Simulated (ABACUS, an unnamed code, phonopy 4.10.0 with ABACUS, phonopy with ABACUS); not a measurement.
# H (I4/mmm): converging finite-displacement phonons

Wanted: convergence of finite-displacement phonons of H (I4/mmm).

Program: ABACUS 3.10.1. Level of theory: DFT LDA, scalar-relativistic, plane waves, PseudoDojo norm-conserving pseudopotentials (first level). Results are calculated unless marked as measured.

## 1. Set-up

It takes space group I4/mmm (No. 139, tetragonal). Conventional cell: a = 3.383 Å, b = 3.383 Å, c = 4.117 Å, α = 90.00°, β = 90.00°, γ = 90.00°. Nearest to H lie 1 H at 0.74 Å.

## 2. A first look

A cheap run with smearing and empty bands tells whether the crystal has a gap, which sets the smearing width and the k meshes later on.

This step: DFT LDA, scalar-relativistic, plane waves, PAW; PAW set soft_1 (unnamed code).

Contents of input.yaml:

```yaml
crystal:
  lattice:
    - [-1.69153447, 1.69153447, 2.05847399]
    - [1.69153447, -1.69153447, 2.05847399]
    - [1.69153447, 1.69153447, -2.05847399]
  atoms:
    - { symbol: H, position: [0.90986229, 0.90986229, 0.0] }
    - { symbol: H, position: [0.09013771, 0.09013771, 0.0] }
kpoints:
  mp_grid: { grid: [8, 8, 8] }
hamiltonian:
  xc: lda
  pseudopotentials: { kind: paw, paw: { folder: soft_1 }, xc_functional: pbe }
scf:
  occupations: { method: gaussian, width: 0.1 }
output:
  forces: true
  stress: true
  eigenvalues: true
```

Started as:

```sh
$ dft run input.yaml --threads 2 --pin off --max-ram 5120MiB --backend cpu --events-out ev --progress --plain --runs-dir out
```

The log of the run:

```text
Engine: dft, x86_64-unknown-linux-gnu
Pseudopotentials: kind: paw
Pseudopotential: H, paw, valence charge 1, recommended cutoff 420 eV (normal), soft_1/H.paw
Functional definition: SPW92
  exchange = slater_x
  correlation = pw_c
Crystal: 2 atoms, lattice volume = 23.560 Å³
Basis set: ecut = 420 eV, 467 PW (Γ)
Bands: 5, of which v1, the nominal top of the filled ones, is band 1 counted from 1 (0 counted from 0)
Symmetry: 16 space group operations
Space group: I4/mmm (ITA 139), of the structure as read, at distance tolerance 2.9e-5 Å
k-points: 59 of 512
Non-local potential: H, projectors of the file, l = 0: 2, l = 1: 1
PAW form: soft (Blöchl's): semilocal exchange-correlation on the pseudo side does not see the compensation charge
PAW one-centre angular grid: H, 110 points (default); XC on 64 Gauss nodes
Initial density: superposition of atomic densities (chi_scale 0.1, normalization cell)
[...]
E_vxc        = -21.701418  (∫ρ·V_xc dr)
  E_paw        = -1.195108  (= ΣΔE_a)
  E_vpaw       = -1.557157  (= ΣTr[D̂ρ^β])
  E_aug_tail   = -0.001943  (compensation charges beyond the density's cutoff)
  E_ewald      = -8.928127
  E_smearing   = -0.000000  (= −TS)
  E_closure    = 0.000000  (closes the sum)
  Σ components = -31.024078   (vs F -31.024078, Δ=0.00e0)
--- Forces (eV/Å), atoms counted from 1 ---
  atom   1  H     -0.00000000    -0.00000000    -0.97327253
  atom   2  H      0.00000000    -0.00000000     0.97327253
  max |Σ_I F_I| component: 2.22e-16 eV/Å
--- Stress (GPa, compression-positive) ---
       -0.709027      -0.000000      -0.000000
       -0.000000      -0.709027       0.000000
       -0.000000       0.000000       4.264879
  P = ⅓ Tr σ = 0.9489 GPa (9.489 kbar)
--- Band table (eV; the first three rows and the last of 59) ---
  k-point 0: bands = ["-10.3965", "5.2463", "9.1211", "15.2718", "15.2718"]
  k-point 1: bands = ["-10.1655", "4.7141", "8.4084", "13.8535", "14.9753"]
  k-point 2: bands = ["-9.5491", "3.6126", "7.1692", "11.4344", "12.0912"]
  k-point 58: bands = ["-7.8283", "1.8426", "6.9491", "7.7218", "7.7218"]
[key lines of the parts left out:]
SCF converged after 6 iterations
Free energy (F): -31.024078 eV
Fermi energy:    -3.677363 eV
```

It took 0.24 s on 2 threads of INTEL XEON PLATINUM 8581C at 2.10GHz (Emerald Rapids), shared host; peak memory 0.29 GiB; 0.38 s of CPU time.

Worked out from the results:

```yaml
pressure: 0.9489 GPa
gap_on_the_k_mesh: 8.303 eV
volume_per_atom: 11.78 Å³
```

A gap of 8.3 eV opens on this mesh, so the crystal is taken as an insulator; the start stands at 0.95 GPa.

## 3. The level's own cell, ABACUS LDA

A level has its own equilibrium cell, which is sought here. Plane waves with PseudoDojo NC potentials: the basis doesn't move with the atoms and converges with the cutoff.

This step: DFT LDA, scalar-relativistic, plane waves, PseudoDojo norm-conserving pseudopotentials (ABACUS 3.10.1).

Contents of relax.py:

```python
import os
import numpy as np
from ase.io import read, write
import re
import subprocess
from ase.calculators.calculator import Calculator, all_changes
from ase.data import atomic_masses, atomic_numbers
from ase.units import Bohr, GPa
from ase.constraints import FixSymmetry
from ase.optimize import BFGS
from ase.filters import FrechetCellFilter

INPUT = """INPUT_PARAMETERS
calculation scf
basis_type pw
dft_functional lda
ecutwfc 81.0
pseudo_dir ../pseudo
smearing_method gauss
smearing_sigma 0.002
scf_thr 1e-10
scf_nmax 200
mixing_type broyden
mixing_beta 0.5
symmetry 1
cal_force 1
cal_stress 1
"""
KPT = "K_POINTS\n0\nGamma\n8 8 8 0 0 0\n"


class Abacus(Calculator):
    implemented_properties = ['energy', 'free_energy', 'forces', 'stress']

    def calculate(self, atoms=None, properties=None, system_changes=all_changes):
        super().calculate(atoms, properties, system_changes)
        a, d = self.atoms, self.directory
        elements = list(dict.fromkeys(a.symbols))
        stru = 'ATOMIC_SPECIES\n' + ''.join(f'{e} {atomic_masses[atomic_numbers[e]]:.4f} {e}.upf\n' for e in elements)
        stru += f'\nLATTICE_CONSTANT\n{1 / Bohr:.10f}\n\nLATTICE_VECTORS\n' + ''.join('%.10f %.10f %.10f\n' % tuple(v) for v in a.cell)
        stru += '\nATOMIC_POSITIONS\nDirect\n'
        for e in elements:
            x = a.get_scaled_positions(wrap=False)[a.symbols == e]
            stru += f'\n{e}\n0.0\n{len(x)}\n' + ''.join('%.10f %.10f %.10f 1 1 1\n' % tuple(v) for v in x)
        os.makedirs(d, exist_ok=True)
        for name, text in (('INPUT', INPUT), ('KPT', KPT), ('STRU', stru)):
            open(f'{d}/{name}', 'w').write(text)
        subprocess.run('abacus > abacus.out', shell=True, cwd=d, check=True)
        log = open(f'{d}/OUT.ABACUS/running_scf.log').read()
        if 'convergence has not been achieved' in log:
            raise RuntimeError('SCF not converged')
        rows = lambda head, n, k: np.array([l.split()[-3:] for l in log.split(head)[-1].split('\n') if len(l.split()) == k and re.search(r'\d\.\d', l)][:n], float)
        self.results['energy'] = self.results['free_energy'] = float(re.findall(r'!FINAL_ETOT_IS\s+(\S+)', log)[-1])
        self.results['forces'] = rows('TOTAL-FORCE (eV/Angstrom)', len(a), 4)
        if 'TOTAL-STRESS' in log:
            self.results['stress'] = -rows('TOTAL-STRESS (KBAR)', 3, 3).flat[[0, 4, 8, 5, 2, 1]] * 0.1 * GPa


def calculator(label):
    return Abacus(directory=label)

atoms = read('POSCAR')
atoms.set_constraint(FixSymmetry(atoms, symprec=1e-3))
atoms.calc = calculator('relax')
opt = BFGS(FrechetCellFilter(atoms), trajectory='relax.traj')
if not opt.run(fmax=0.002, steps=80):
    raise RuntimeError('relaxation not converged')
print('cell', atoms.cell.cellpar().round(4), 'volume per atom', round(atoms.get_volume() / len(atoms), 4))
```

Contents of POSCAR:

```
H 
 1.0000000000000000
    -1.6915344699999999    1.6915344699999999    2.0584739900000000
     1.6915344699999999   -1.6915344699999999    2.0584739900000000
     1.6915344699999999    1.6915344699999999   -2.0584739900000000
 H  
   2
Direct
  0.9098622899999999  0.9098622900000001 -0.0000000000000000
  0.0901377100000000  0.0901377100000000 -0.0000000000000000
```

Started as:

```sh
$ OMP_NUM_THREADS=2 python relax.py
```

The log of the run:

```text
Info: Local MPI proc number: 1,OpenMP thread number: 2,Total thread number: 2,Local thread limit: 80
Info: Local MPI proc number: 1,OpenMP thread number: 2,Total thread number: 2,Local thread limit: 80
Info: Local MPI proc number: 1,OpenMP thread number: 2,Total thread number: 2,Local thread limit: 80
Info: Local MPI proc number: 1,OpenMP thread number: 2,Total thread number: 2,Local thread limit: 80
Info: Local MPI proc number: 1,OpenMP thread number: 2,Total thread number: 2,Local thread limit: 80
```

The run was cut off at its time limit.

No relaxed cell came of it, so the runs below take the starting cell.

## 4. Atoms to rest in the given cell, ABACUS LDA

The cell is kept, and the atoms are brought to rest at this level, so that the force constants belong to its own geometry. 

Edit relax.py of step 3 so:

```diff
@@ -10,3 +10,2 @@
 from ase.optimize import BFGS
-from ase.filters import FrechetCellFilter
 
@@ -16,3 +15,3 @@
 dft_functional lda
-ecutwfc 81.0
+ecutwfc 25.0
 pseudo_dir ../pseudo
@@ -26,3 +25,3 @@
 cal_force 1
-cal_stress 1
+cal_stress 0
 """
@@ -64,3 +63,3 @@
 atoms.calc = calculator('relax')
-opt = BFGS(FrechetCellFilter(atoms), trajectory='relax.traj')
+opt = BFGS(atoms, trajectory='relax.traj')
 if not opt.run(fmax=0.002, steps=80):
```

POSCAR is that of step 3.

Started as:

```sh
$ OMP_NUM_THREADS=2 python relax.py
```

The log of the run:

```text
Info: Local MPI proc number: 1,OpenMP thread number: 2,Total thread number: 2,Local thread limit: 80
Info: Local MPI proc number: 1,OpenMP thread number: 2,Total thread number: 2,Local thread limit: 80
Info: Local MPI proc number: 1,OpenMP thread number: 2,Total thread number: 2,Local thread limit: 80
Info: Local MPI proc number: 1,OpenMP thread number: 2,Total thread number: 2,Local thread limit: 80
      [clock times left out]
Step          Energy          fmax
BFGS:    0      -30.685648        1.353484
BFGS:    1      -30.713526        0.132683
BFGS:    2      -30.713837        0.015764
BFGS:    3      -30.713842        0.000213
cell [  3.1559   3.1559   3.1559 115.1784 115.1784  98.5762] volume per atom 11.7798
```

The steps of the relaxation:

```
step  energy less that of the first step (eV)  largest force (eV/Å)
   1                                   0.0000                1.3535
   2                                  -0.0279                0.1327
   3                                  -0.0282                0.0158
   4                                  -0.0282                0.0002
```

The atoms that moved most (Å):

```csv
atom,dx,dy,dz,length
H1,0.000,0.000,-0.022,0.022
H2,0.000,0.000,0.022,0.022
```

The relaxed structure:

```
H
1.0
    -1.69153    1.69153    2.05847
     1.69153   -1.69153    2.05847
     1.69153    1.69153   -2.05847
H
2
Direct
  0.90459 0.90459 0.00000
  0.09541 0.09541 0.00000
```

The free energy falls by 14.1 meV an atom, and the optimiser's largest gradient ends at 2.1e-4 eV/Å.

## 5. Displaced cells, cutoff 25 Ry

At the zone centre all cells move alike, so single atoms of the unit cell are moved, by 0.02 Å along the few directions that symmetry leaves unlike.

forces.py, as its differences from relax.py of step 4:

```diff
@@ -8,4 +8,3 @@
 from ase.units import Bohr, GPa
-from ase.constraints import FixSymmetry
-from ase.optimize import BFGS
+from glob import glob
 
@@ -60,8 +59,8 @@
 
-atoms = read('POSCAR')
-atoms.set_constraint(FixSymmetry(atoms, symprec=1e-3))
-atoms.calc = calculator('relax')
-opt = BFGS(atoms, trajectory='relax.traj')
-if not opt.run(fmax=0.002, steps=80):
-    raise RuntimeError('relaxation not converged')
-print('cell', atoms.cell.cellpar().round(4), 'volume per atom', round(atoms.get_volume() / len(atoms), 4))
+forces = []
+for name in sorted(glob('POSCAR-*')):
+    atoms = read(name, format='vasp')
+    atoms.calc = calculator(name.replace('POSCAR', 'disp'))
+    forces.append(atoms.get_forces())
+    print(name, 'energy', round(atoms.get_potential_energy(), 6), 'eV  largest force', round(float(abs(forces[-1]).max()), 5), 'eV/A', flush=True)
+np.save('forces.npy', np.array(forces))
```

Contents of POSCAR:

```
H 
 1.0000000000000000
    -1.6915344999999999    1.6915345000000002    2.0584739999999999
     1.6915344999999995   -1.6915345000000006    2.0584739999999995
     1.6915344999999993    1.6915344999999997   -2.0584739999999999
 H  
   2
Direct
  0.9045865000000000  0.9045865000000000  0.0000000000000000
  0.0954135000000000  0.0954135000000000 -0.0000000000000000
```

Contents of displace.py:

```python
import phonopy
from phonopy.interface.calculator import read_crystal_structure, write_supercells_with_displacements

cell, info = read_crystal_structure('POSCAR', interface_mode='vasp')
ph = phonopy.Phonopy(cell, supercell_matrix=[1, 1, 1], primitive_matrix='P')
ph.generate_displacements(distance=0.02)
write_supercells_with_displacements('vasp', ph.supercell, ph.supercells_with_displacements)
ph.save('phonopy_disp.yaml')
print(len(ph.supercells_with_displacements), 'displaced supercells of', len(ph.supercell), 'atoms')
```

Started as:

```sh
$ python displace.py
$ OMP_NUM_THREADS=2 python forces.py
```

The log of the run:

```text
Info: Local MPI proc number: 1,OpenMP thread number: 2,Total thread number: 2,Local thread limit: 80
POSCAR-001 energy -30.711492 eV  largest force 0.36684 eV/A
Info: Local MPI proc number: 1,OpenMP thread number: 2,Total thread number: 2,Local thread limit: 80
POSCAR-002 energy -30.711513 eV  largest force 0.34793 eV/A
```

Worked out from the results:

| Item | Value |
| --- | --- |
| net force left over, by displaced cell | 0, 0 eV/Å |

The largest force components lie between 0.35 and 0.37 eV/Å.

## 6. Force constants by phonopy, cutoff 25 Ry

Forces over shifts give the constants, symmetry fills in the rest, and the drift of the forces is removed so that the acoustic modes vanish at Γ.

Contents of phonons.py:

```python
import numpy as np
import phonopy

ph = phonopy.load('phonopy_disp.yaml', produce_fc=False, is_nac=False)
f = np.load('forces.npy')
ph.forces = f - f.mean(axis=1, keepdims=True)
ph.produce_force_constants()
ph.symmetrize_force_constants()
ph.run_qpoints([[0, 0, 0]])
print('THz', np.round(ph.qpoints.frequencies[0], 3))
ph.set_irreps([0, 0, 0], degeneracy_tolerance=0.05)
ph.show_irreps()
```

Started as:

```sh
$ python phonons.py
```

The log of the run:

```text
THz [ -0.     -0.     -0.      4.401   4.401 115.264]

-------------------------------
  Irreducible representations
-------------------------------
q-point: [0. 0. 0.]
Point group: 4/mmm
Point group at q-point: 4/mmm

Original rotation matrices:

     1         2         3         4         5         6
 --------  --------  --------  --------  --------  --------
  1  0  0  -1  0  0   0  1  0   0 -1  0   0  1 -1   0 -1  1
  0  1  0   0 -1  0   0  1 -1   0 -1  1   1  0 -1  -1  0  1
  0  0  1   0  0 -1  -1  1  0   1 -1  0   0  0 -1   0  0  1

     7         8         9        10        11        12
 --------  --------  --------  --------  --------  --------
  1  0 -1  -1  0  1  -1  0  0   1  0  0   0 -1  0   0  1  0
  1  0  0  -1  0  0  -1  0  1   1  0 -1  -1  0  0   1  0  0
  1 -1  0  -1  1  0  -1  1  0   1 -1  0   0  0 -1   0  0  1

    13        14        15        16
 --------  --------  --------  --------
  0 -1  1   0  1 -1  -1  0  1   1  0 -1
  0 -1  0   0  1  0   0 -1  1   0  1 -1
  1 -1  0  -1  1  0   0  0  1   0  0 -1

Transformation matrix:

-0.500  0.500  0.500
 0.500 -0.500  0.500
 0.500  0.500 -0.500

Rotation matrices after transformation matrix:

     E         i        C4        S4        C2        sgh
 --------  --------  --------  --------  --------  --------
  1  0  0  -1  0  0   0 -1  0   0  1  0  -1  0  0   1  0  0
  0  1  0   0 -1  0   1  0  0  -1  0  0   0 -1  0   0  1  0
  0  0  1   0  0 -1   0  0  1   0  0 -1   0  0  1   0  0 -1

    C4        S4        C2'       sgv      C2''       sgd
 --------  --------  --------  --------  --------  --------
  0  1  0   0 -1  0   1  0  0  -1  0  0   0 -1  0   0  1  0
 -1  0  0   1  0  0   0 -1  0   0  1  0  -1  0  0   1  0  0
  0  0  1   0  0 -1   0  0 -1   0  0  1   0  0 -1   0  0  1

    C2'       sgv      C2''       sgd
 --------  --------  --------  --------
 -1  0  0   1  0  0   0  1  0   0 -1  0
  0  1  0   0 -1  0   1  0  0  -1  0  0
  0  0 -1   0  0  1   0  0 -1   0  0  1

Character table:

  1 (  -0.000): Not found. Try adjusting tolerance value in IRREPS.
    ( 3,   0.0) ( 3, 180.0) ( 1,   0.0) ( 1, 180.0) ( 1, 180.0) ( 1,   0.0)
    ( 1,   0.0) ( 1, 180.0) ( 1, 180.0) ( 1,   0.0) ( 1, 180.0) ( 1,   0.0)
    ( 1, 180.0) ( 1,   0.0) ( 1, 180.0) ( 1,   0.0)

  4 (   4.401): Eg
    ( 2,   0.0) ( 2,   0.0) ( 0,   0.0) ( 0,   0.0) ( 2, 180.0) ( 2, 180.0)
    ( 0,   0.0) ( 0,   0.0) ( 0,   0.0) ( 0,   0.0) ( 0,   0.0) ( 0,   0.0)
    ( 0,   0.0) ( 0,   0.0) ( 0,   0.0) ( 0,   0.0)

  6 ( 115.264): A1g
    ( 1,   0.0) ( 1,   0.0) ( 1,   0.0) ( 1,   0.0) ( 1,   0.0) ( 1,   0.0)
    ( 1,   0.0) ( 1,   0.0) ( 1,   0.0) ( 1,   0.0) ( 1,   0.0) ( 1,   0.0)
    ( 1,   0.0) ( 1,   0.0) ( 1,   0.0) ( 1,   0.0)
```

Worked out from the results:

```yaml
highest_optical_zone_centre_mode_no_lo_to_term: 3845 cm⁻¹
lowest_optical_zone_centre_mode: 146.8 cm⁻¹
```

No LO-TO term; unit eigenvectors of the mass-weighted matrix. Modes at Γ:

```csv
mode,frequency (cm⁻¹)
1,0.0
2,0.0
3,0.0
4,146.8
5,146.8
6,3844.8
```

Displacements in mode 5 (146.8 cm⁻¹), the largest set to 1:
```
H1   1.00  0.00  0.00
H2  -1.00  0.00  0.00
```

Displacements in mode 6 (3844.8 cm⁻¹), the largest set to 1:
```
H1   0.00  0.00  1.00
H2   0.00  0.00 -1.00
```

The lowest optical mode at Γ lies at 147 cm⁻¹.

## 7. Atoms to rest in the given cell, ABACUS LDA

The cell is kept, and the atoms are brought to rest at this level, so that the force constants belong to its own geometry. 

Edit relax.py of step 4 so:

```diff
@@ -15,3 +15,3 @@
 dft_functional lda
-ecutwfc 25.0
+ecutwfc 37.0
 pseudo_dir ../pseudo
```

POSCAR is that of step 5.

Started as:

```sh
$ OMP_NUM_THREADS=2 python relax.py
```

The log of the run:

```text
Info: Local MPI proc number: 1,OpenMP thread number: 2,Total thread number: 2,Local thread limit: 80
Info: Local MPI proc number: 1,OpenMP thread number: 2,Total thread number: 2,Local thread limit: 80
Info: Local MPI proc number: 1,OpenMP thread number: 2,Total thread number: 2,Local thread limit: 80
      [clock times left out]
Step          Energy          fmax
BFGS:    0      -30.958903        0.291551
BFGS:    1      -30.960289        0.043843
BFGS:    2      -30.960321        0.001246
cell [  3.1559   3.1559   3.1559 115.1784 115.1784  98.5762] volume per atom 11.7798
```

Hardware: 2 threads.

Step by step:

| step | energy less that of the first step (eV) | largest force (eV/Å) |
| --- | --- | --- |
| 1 | 0.0000 | 0.2916 |
| 2 | -0.0014 | 0.0438 |
| 3 | -0.0014 | 0.0012 |

The free energy falls by 0.7 meV an atom, and the optimiser's largest gradient ends at 0.001 eV/Å.

## 8. Forces on displaced atoms, cutoff 37 Ry

The cutoff sets the plane-wave basis or, with atomic orbitals, the real-space grid on which the energy ripples as atoms move; second derivatives magnify both errors, so it is scanned.

Edit forces.py of step 5 so:

```diff
@@ -14,3 +14,3 @@
 dft_functional lda
-ecutwfc 25.0
+ecutwfc 37.0
 pseudo_dir ../pseudo
```

Edit POSCAR of step 7 so:

```diff
@@ -8,3 +8,3 @@
 Direct
-  0.9045865000000000  0.9045865000000000  0.0000000000000000
-  0.0954135000000000  0.0954135000000000 -0.0000000000000000
+  0.9057772000000002  0.9057771999999999  0.0000000000000002
+  0.0942228000000000  0.0942228000000000  0.0000000000000000
```

displace.py is that of step 5.

Started as:

```sh
$ python displace.py
$ OMP_NUM_THREADS=2 python forces.py
```

The log of the run:

```text
Info: Local MPI proc number: 1,OpenMP thread number: 2,Total thread number: 2,Local thread limit: 80
POSCAR-001 energy -30.957661 eV  largest force 0.41229 eV/A
Info: Local MPI proc number: 1,OpenMP thread number: 2,Total thread number: 2,Local thread limit: 80
POSCAR-002 energy -30.957744 eV  largest force 0.3888 eV/A
```

The largest force components lie between 0.39 and 0.41 eV/Å.

(Part 1 of 3 ends here.)

[Host names and launcher messages were left out of these logs when they were recorded.]

[Logs are printed without paths, hosts, clocks, repeated set-up lines and the standing remarks that a program may print on its own settings, such as how far it seeks lower states.]

[Hosts, paths, dates, database ids (printed as entryN), source tags and the programs' standing remarks are cut or masked in the printed files.]
